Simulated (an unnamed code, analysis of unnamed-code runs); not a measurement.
Records of electronic-structure calculations.

**BP (F-43m):V_B (0), patterns of moments**

The cell holds 53 atoms: 26 B and 27 P. Its edges and angles: a = 9.648 Å, b = 9.648 Å, c = 9.648 Å, α = 60.0°, β = 60.0°, γ = 60.0°. It derives from BP (space group F-43m). Nearest the centre at fractional (0.667, 0.333, 0.667): P22 at 2.14 Å, P40 at 2.15 Å, P24 at 2.15 Å, P28 at 2.15 Å, B41 at 3.22 Å, B45 at 3.22 Å, B29 at 3.22 Å, B5 at 3.22 Å.

- method: plane-wave PAW DFT, PBE; single point of a defect supercell from a chosen pattern of moments, total moment held; PAW set soft_1 (and 1 further level or step)
- program: the unnamed code and analysis of the unnamed code runs 0.2.0
- settings of one run: cutoff 420 eV, 1×1×1 k-mesh, smearing width 0.01 eV, host energy dense -456.224 eV/atom, host miss at planned k 0.310614 eV/atom, planned k 1x1x1 Gamma-centred, pattern (0, 0, 0, 1), neighbours (21, 39, 23, 27), PAW set soft 1, cell from the host's, relaxed in a run of its own
- cost: 6 runs, 92 s in all on 4 threads of Arm Neoverse N1, shared host (the runs of this entry)
- notes: The run is spin-polarised, with a total moment of 1.00 μB a cell (absolute 2.60). One k-point samples the zone, so gaps and level spacings can miss the band edges. What this leaves open: sampling at the zone centre alone can move energies of charged and open-shell states by tenths of an eV or more in cells of this size; PBE makes the gap too small and tends to spread out bound carriers.
- lowest total moment (PBE): 3 μB
- next total moment (PBE): 1 μB, 0.094 eV higher

Under PBE the 6 starts end in 2 distinct energies; a total of 3 μB lies lowest, 0.094 eV under 1 μB. In the lowest state the spheres of these neighbours hold 0.60 of the 3 μB, so most of the spin lies outside them or farther off.

[Hosts, paths, dates, database ids (printed as entryN), source tags and the programs' standing remarks are cut or masked in the printed files.]
